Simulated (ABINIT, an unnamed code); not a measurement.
# Barium (Im-3m): electron-phonon coupling, part 4 of 6

Wanted: the coupling constant λ of Barium (Im-3m) at ambient pressure.

ABINIT 10.8.3; DFT PBE, scalar-relativistic, plane waves, PseudoDojo norm-conserving pseudopotentials.

So far. Step 7 (Dispersion): All branches are real along the path. Step 8 (Density of states): At 300 K the heat capacity has reached 99 % of the Dulong-Petit value. The relaxed cell has a = 5.028 Å (conventional setting).

The database entry behind the starting cell differs from later determinations by our own check (0.1 to 0.3 % short, probably kX units), so it need not match the best structure at ambient conditions.

### Step 10. Electron-phonon sums

The double-delta sum over the Fermi surface is done by tetrahedra, which need no width.

eph.abi reads:

```
# electron-phonon driver
optdriver 7
eph_task 1
getwfk_filepath "nscfo_WFK"
getddb_filepath "all_DDB"
getdvdb_filepath "all_DVDB"
ddb_ngqpt 4 4 4
eph_intmeth 2
eph_fsewin 0.15
symdynmat 0
dipdip 0
dipquad 0
quadquad 0
ph_ngqpt 12 12 12
ph_nqshift 1
ph_qshift 0.0 0.0 0.0
ph_intmeth 1
ph_smear 3.0 meV
ph_ndivsm 8
ph_nqpath 6
ph_qpath 
    0.0 0.0 0.0
    0.5 -0.5 0.5
    0.0 0.0 0.5
    0.0 0.0 0.0
    0.25 0.25 0.25
    0.5 -0.5 0.5
prtphdos 0

# basis, mesh and filling
ecut 21.5
ngkpt 16 16 16
nshiftk 1
shiftk 0.0 0.0 0.0
istwfk *1
occopt 7
tsmear 0.01
nband 11
nstep 100
diemac 1000000.0
prtebands 0
prtgsr 0

# cell and atoms
acell 8.228642739 8.228642739 8.228642739
rprim 
    -0.5773502692 0.5773502692 0.5773502692
    0.5773502692 -0.5773502692 0.5773502692
    0.5773502692 0.5773502692 -0.5773502692
ntypat 1
znucl 56
natom 1
typat 1
xred 
    0.0 0.0 0.0
pp_dirpath "./pseudo"
pseudos "Ba.upf"
```

Command:

```bash
> mrgdv merge all_DVDB dfpt_gammao_POT1 dfpt_qo_DS1_POT1 dfpt_qo_DS1_POT2 dfpt_qo_DS2_POT1 dfpt_qo_DS2_POT2 dfpt_qo_DS3_POT1 dfpt_qo_DS3_POT3 dfpt_qo_DS4_POT1 dfpt_qo_DS5_POT1 dfpt_qo_DS6_POT1 dfpt_qo_DS6_POT3 dfpt_qo_DS7_POT1
> OMP_NUM_THREADS=1 mpirun -n 4 abinit eph.abi > eph.log
```

eph.abo, the main output file:

```text
[banners, grids, parts of the stress and lines that vanish by symmetry left out]
- input  file    -> eph.abi
- output file    -> eph.abo
- root for input  files -> ephi
- root for output files -> epho

 Symmetries : space group Im -3 m (#229); Bravais cI (body-center cubic)
================================================================================
 Values of the parameters that define the memory need of the present run
     intxc =       0    ionmov =       0      iscf =       7    lmnmax =       6
     lnmax =       6     mgfft =      36  mpssoang =       3    mqgrid =    3001
     natom =       1  nloc_mem =       1    nspden =       1   nspinor =       1
    nsppol =       1      nsym =      48    n1xccc =    2501    ntypat =       1
    occopt =       7   xclevel =       2
-    mband =          11        mffmem =           1         mkmem =          37
       mpw =        2093          nfft =       46656          nkpt =         145
================================================================================
================================================================================

--------------------------------------------------------------------------------
------------- Echo of variables that govern the present computation ------------
--------------------------------------------------------------------------------
-
- outvars: echo of selected default values
-   iomode0 =  0 , fftalg0 =312 , wfoptalg0 =  0
-
- outvars: echo of global parameters not present in the input file
-  max_nthreads =    1
-
 -outvars: echo values of preprocessed input variables --------
            acell      8.2286427390E+00  8.2286427390E+00  8.2286427390E+00 Bohr
              amu      1.37327000E+02
        ddb_ngqpt        4    4    4
           dipdip           0
          dipquad           0
             ecut      2.15000000E+01 Hartree
       eph_fsewin      1.50000000E-01 Hartree
-          fftalg         312
           istwfk        1    0    0    0    0    0    0    0    1    0
                         0    0    0    0    0    0    0    0    0    0
                         0    0    0    0    0    0    0    0    0    0
                         0    0    0    0    0    0    0    0    0    0
                         0    0    0    0    0    0    0    0    0    0
                       outvar_i_n : Printing only first  50 k-points.
              ixc     -101130
              kpt      0.00000000E+00  0.00000000E+00  0.00000000E+00
                       6.25000000E-02  0.00000000E+00  0.00000000E+00
                       1.25000000E-01  0.00000000E+00  0.00000000E+00
                       1.87500000E-01  0.00000000E+00  0.00000000E+00
                       [...]
                       outvar_i_n : Printing only first  50 k-points.
         kptrlatt       16    0    0      0   16    0      0    0   16
          kptrlen      1.31658284E+02
P           mkmem          37
            natom           1
            nband          11
            ngfft          36      36      36
             nkpt         145
            nstep         100
             nsym          48
           ntypat           1
              occ      2.000000  2.000000  2.000000  2.000000  2.000000  0.000000
                       0.000000  0.000000  0.000000  0.000000  0.000000
                       2.000000  2.000000  2.000000  2.000000  2.000000  0.000000
                       0.000000  0.000000  0.000000  0.000000  0.000000
                       [...]
                       prtocc : prtvol=0, do not print more k-points.
           occopt           7
        optdriver           7
       ph_intmeth        1
        ph_ndivsm           8
         ph_ngqpt       12   12   12
        ph_nqpath           6
         ph_smear      1.10247967E-04 Hartree
        prtebands           0
           prtgsr           0
         prtphdos           0
         quadquad           0
            rprim     -5.7735026920E-01  5.7735026920E-01  5.7735026920E-01
                       5.7735026920E-01 -5.7735026920E-01  5.7735026920E-01
                       5.7735026920E-01  5.7735026920E-01 -5.7735026920E-01
          spgroup         229
        symdynmat        0
           symrel      1  0  0   0  1  0   0  0  1      -1  0  0   0 -1  0   0  0 -1
                      -1 -1 -1   0  0  1   0  1  0       1  1  1   0  0 -1   0 -1  0
                       0  1  0   1  0  0  -1 -1 -1       0 -1  0  -1  0  0   1  1  1
                       0  0  1  -1 -1 -1   1  0  0       0  0 -1   1  1  1  -1  0  0
                       [...]
            typat      1
              wtk        0.00024    0.00293    0.00293    0.00293    0.00293    0.00293
                         0.00293    0.00293    0.00146    0.00586    0.01172    0.01172
                         0.01172    0.01172    0.01172    0.01172    0.00586    0.01172
                         0.01172    0.01172    0.01172    0.00586    0.00586    0.01172
                       [...]
                       outvars : Printing only first  50 k-points.
            znucl       56.00000

================================================================================

 chkinp: Checking input parameters for consistency.

================================================================================
== DATASET  1 ==================================================================
-   mpi_nproc: 4, omp_nthreads: 1 (-1 if OMP is not activated)

--- !DatasetInfo
iteration_state: {dtset: 1, }
dimensions: {natom: 1, nkpt: 145, mband: 11, nsppol: 1, nspinor: 1, nspden: 1, mpw: 2093, }
cutoff_energies: {ecut:  21.5, pawecutdg:  -1.0, }
electrons: {nelect:   1.00000000E+01, charge:   0.00000000E+00, occopt:   7.00000000E+00, tsmear:   1.00000000E-02, }
meta: {optdriver: 7, eph_task: 1, }
...

 mkfilename: getwfk from: nscfo_WFK

 mkfilename: getddb from: all_DDB

 mkfilename: getdvdb from: all_DVDB

- Reading GS states from WFK file: nscfo_WFK
- Reading DDB from file: all_DDB
- Reading DVDB from file: all_DVDB

  ==== Info on the Cryst% object ====
 Real(R)+Recip(G) space primitive vectors, cartesian coordinates (Bohr,Bohr^-1):
 R(1)= -4.7508091  4.7508091  4.7508091  G(1)=  0.0000000  0.1052452  0.1052452
 R(2)=  4.7508091 -4.7508091  4.7508091  G(2)=  0.1052452  0.0000000  0.1052452
 R(3)=  4.7508091  4.7508091 -4.7508091  G(3)=  0.1052452  0.1052452  0.0000000
 Unit cell volume ucvol=  4.2890660E+02 bohr^3
 Angles (23,13,12)=  1.09471221E+02  1.09471221E+02  1.09471221E+02 degrees
 Time-reversal symmetry is present
 Reduced atomic positions [iatom, xred, symbol]:
    1)    0.0000000  0.0000000  0.0000000  Ba

 DDB file with 8 blocks has been read.
- Cannot find dielectric tensor and Born effective charges in DDB file: all_DDB
 Values initialized with zeros.
- Cannot find quadrupole tensor in DDB file: all_DDB
 Values initialized with zeros.
       Homogeneous q point set in the B.Z.
 Grid q points  :       64
  1)   0.00000000E+00  0.00000000E+00  0.00000000E+00
  2)   2.50000000E-01  0.00000000E+00  0.00000000E+00
  3)   5.00000000E-01  0.00000000E+00  0.00000000E+00
  4)  -2.50000000E-01  0.00000000E+00  0.00000000E+00
  5)   0.00000000E+00  2.50000000E-01  0.00000000E+00
  6)   2.50000000E-01  2.50000000E-01  0.00000000E+00
  7)   5.00000000E-01  2.50000000E-01  0.00000000E+00
  8)  -2.50000000E-01  2.50000000E-01  0.00000000E+00
  9)   0.00000000E+00  5.00000000E-01  0.00000000E+00
 10)   2.50000000E-01  5.00000000E-01  0.00000000E+00
 11)   5.00000000E-01  5.00000000E-01  0.00000000E+00
 12)  -2.50000000E-01  5.00000000E-01  0.00000000E+00
 13)   0.00000000E+00 -2.50000000E-01  0.00000000E+00
 14)   2.50000000E-01 -2.50000000E-01  0.00000000E+00
[...]
58)   2.50000000E-01  5.00000000E-01 -2.50000000E-01
 59)   5.00000000E-01  5.00000000E-01 -2.50000000E-01
 60)  -2.50000000E-01  5.00000000E-01 -2.50000000E-01
 61)   0.00000000E+00 -2.50000000E-01 -2.50000000E-01
 62)   2.50000000E-01 -2.50000000E-01 -2.50000000E-01
 63)   5.00000000E-01 -2.50000000E-01 -2.50000000E-01
 64)  -2.50000000E-01 -2.50000000E-01 -2.50000000E-01

 The interatomic forces have been obtained

--- Pseudopotential description ------------------------------------------------
- pspini: atom type   1  psp file is ./pseudo/Ba.upf

   2.67515015E+02                                ecore*ucvol(ha*bohr**3)
--------------------------------------------------------------------------------

 Linear tetrahedron method.
 Mesh step:  10.0 (meV) with npts: 4035
 From emin: -27.3 to emax:  13.1 (eV)
 Number of k-points in the IBZ: 145
 Fermi level:   4.08566083E+00 (eV)
 Total electron DOS at Fermi level in states/eV:   1.21096252E+00
 Total number of electrons at eF:   10.0

- Writing electron DOS to file: epho_EDOS

 ==== Fermi surface info ====
 FS integration done with tetrahedron method
 Total number of k-points in the full mesh: 4096
 For spin: 1
    Number of BZ k-points close to the Fermi surface: 4096 [100.0 %]
    Maximum number of bands crossing the Fermi level: 6
    min band: 5
    Max band: 10

 q-point =    0.000000E+00    0.000000E+00    0.000000E+00
 Mode number    Frequency (Ha)  Linewidth (Ha)  Lambda(q,n)
    1        0.000000E+00    0.000000E+00    0.000000E+00
    2        0.000000E+00    0.000000E+00    0.000000E+00
    3        0.000000E+00    0.000000E+00    0.000000E+00

 q-point =    2.500000E-01    0.000000E+00    0.000000E+00
 Mode number    Frequency (Ha)  Linewidth (Ha)  Lambda(q,n)
    1        7.668464E-05    7.910249E-09    1.299398E-02
    2        1.641758E-04    2.904811E-08    1.041042E-02
    3        2.329370E-04    3.729065E-07    6.638830E-02

 q-point =    5.000000E-01    0.000000E+00    0.000000E+00
 Mode number    Frequency (Ha)  Linewidth (Ha)  Lambda(q,n)
    1        1.069329E-04    7.738326E-07    6.537218E-01
    2        2.350804E-04    4.793271E-07    8.378532E-02
    3        3.342757E-04    1.092037E-07    9.440530E-03

 q-point =    2.500000E-01    2.500000E-01    0.000000E+00
 Mode number    Frequency (Ha)  Linewidth (Ha)  Lambda(q,n)
    1        1.554025E-04    3.181500E-07    1.272579E-01
    2        2.423660E-04    3.256730E-07    5.355588E-02
    3        3.108480E-04    5.518563E-07    5.516946E-02

 q-point =    2.500000E-01    2.500000E-01    2.500000E-01
 Mode number    Frequency (Ha)  Linewidth (Ha)  Lambda(q,n)
    1        2.545738E-04    2.366945E-06    3.528008E-01
    2        2.545738E-04    2.352262E-06    3.506123E-01
[...]
q-point =   -2.500000E-01    2.500000E-01    2.500000E-01
 Mode number    Frequency (Ha)  Linewidth (Ha)  Lambda(q,n)
[...]
3        2.298076E-04    3.076475E-07    5.627215E-02

 q-point =    5.000000E-01    5.000000E-01    2.500000E-01
 Mode number    Frequency (Ha)  Linewidth (Ha)  Lambda(q,n)
    1        2.092264E-04    1.616102E-07    3.566190E-02
    2        2.834696E-04    1.133065E-07    1.362105E-02
    3        3.347317E-04    5.691936E-08    4.907215E-03

 q-point =    5.000000E-01    5.000000E-01    5.000000E-01
 Mode number    Frequency (Ha)  Linewidth (Ha)  Lambda(q,n)
    1        3.356677E-04    1.186403E-06    1.017143E-01
    2        3.356677E-04    1.197812E-06    1.026924E-01
    3        3.356677E-04    6.006167E-07    5.149286E-02

 lambda=   0.2705

== END DATASET(S) ==============================================================
================================================================================

 -outvars: echo values of variables after computation
            acell      8.2286427390E+00  8.2286427390E+00  8.2286427390E+00 Bohr
           etotal      0.0000000000E+00
            fcart      0.0000000000E+00  0.0000000000E+00  0.0000000000E+00
           strten      0.0000000000E+00  0.0000000000E+00  0.0000000000E+00
================================================================================
```

Numbers from this step:

```
electron-phonon coupling constant                   : 0.2705
density of states at the Fermi level                : 1.211 states/eV/cell
logarithmic mean frequency weighted by the coupling : 58.5 K
```

Couplings of single modes at the solved wavevectors; frequencies and widths converted from Hartree. Mode couplings:

| q (fractions) | mode | frequency (cm⁻¹) | lambda | linewidth (GHz) |
| --- | --- | --- | --- | --- |
| 0.25 0 0 | 1 | 16.8 | 0.013 | 0.05 |
| 0.25 0 0 | 2 | 36 | 0.0104 | 0.19 |
| 0.25 0 0 | 3 | 51.1 | 0.0664 | 2.45 |
| 0.5 0 0 | 1 | 23.5 | 0.6537 | 5.09 |
| 0.5 0 0 | 2 | 51.6 | 0.0838 | 3.15 |
| 0.5 0 0 | 3 | 73.4 | 0.0094 | 0.72 |
| 0.25 0.25 0 | 1 | 34.1 | 0.1273 | 2.09 |
| 0.25 0.25 0 | 2 | 53.2 | 0.0536 | 2.14 |
| 0.25 0.25 0 | 3 | 68.2 | 0.0552 | 3.63 |
| 0.25 0.25 0.25 | 1 | 55.9 | 0.3528 | 15.57 |
| 0.25 0.25 0.25 | 2 | 55.9 | 0.3506 | 15.48 |
| 0.25 0.25 0.25 | 3 | 55.9 | 0.3886 | 17.15 |
| -0.25 0.25 0.25 | 1 | 46.8 | 0.3871 | 11.98 |
| -0.25 0.25 0.25 | 2 | 50.4 | 0.0561 | 2.02 |
| -0.25 0.25 0.25 | 3 | 50.4 | 0.0563 | 2.02 |
| 0.5 0.5 0.25 | 1 | 45.9 | 0.0357 | 1.06 |
| 0.5 0.5 0.25 | 2 | 62.2 | 0.0136 | 0.75 |
| 0.5 0.5 0.25 | 3 | 73.5 | 0.0049 | 0.37 |
| 0.5 0.5 0.5 | 1 | 73.7 | 0.1017 | 7.81 |
| 0.5 0.5 0.5 | 2 | 73.7 | 0.1027 | 7.88 |
| 0.5 0.5 0.5 | 3 | 73.7 | 0.0515 | 3.95 |

ω_log is not in the output file: it is worked out here from the mode couplings with the weights of the stars. The run also writes an interpolated α²F; it is smeared by 3 meV, which distorts soft spectra, and is not used here.

λ sums to 0.27 on the q mesh, where the acoustic modes at Γ count as zero; the strongest single coupling, 0.65, is that of mode 1 at q = (0.5 0 0) (the Gaussian sums give totals of 0.25 and 0.40).

[end of part 4 of 6]

[Host names and launcher messages were left out of these logs when they were recorded.]

[Logs are printed without paths, hosts, clocks, repeated set-up lines and the standing remarks that a program may print on its own settings, such as how far it seeks lower states.]

[Hosts, paths, dates, database ids (printed as entryN), source tags and the programs' standing remarks are cut or masked in the printed files.]
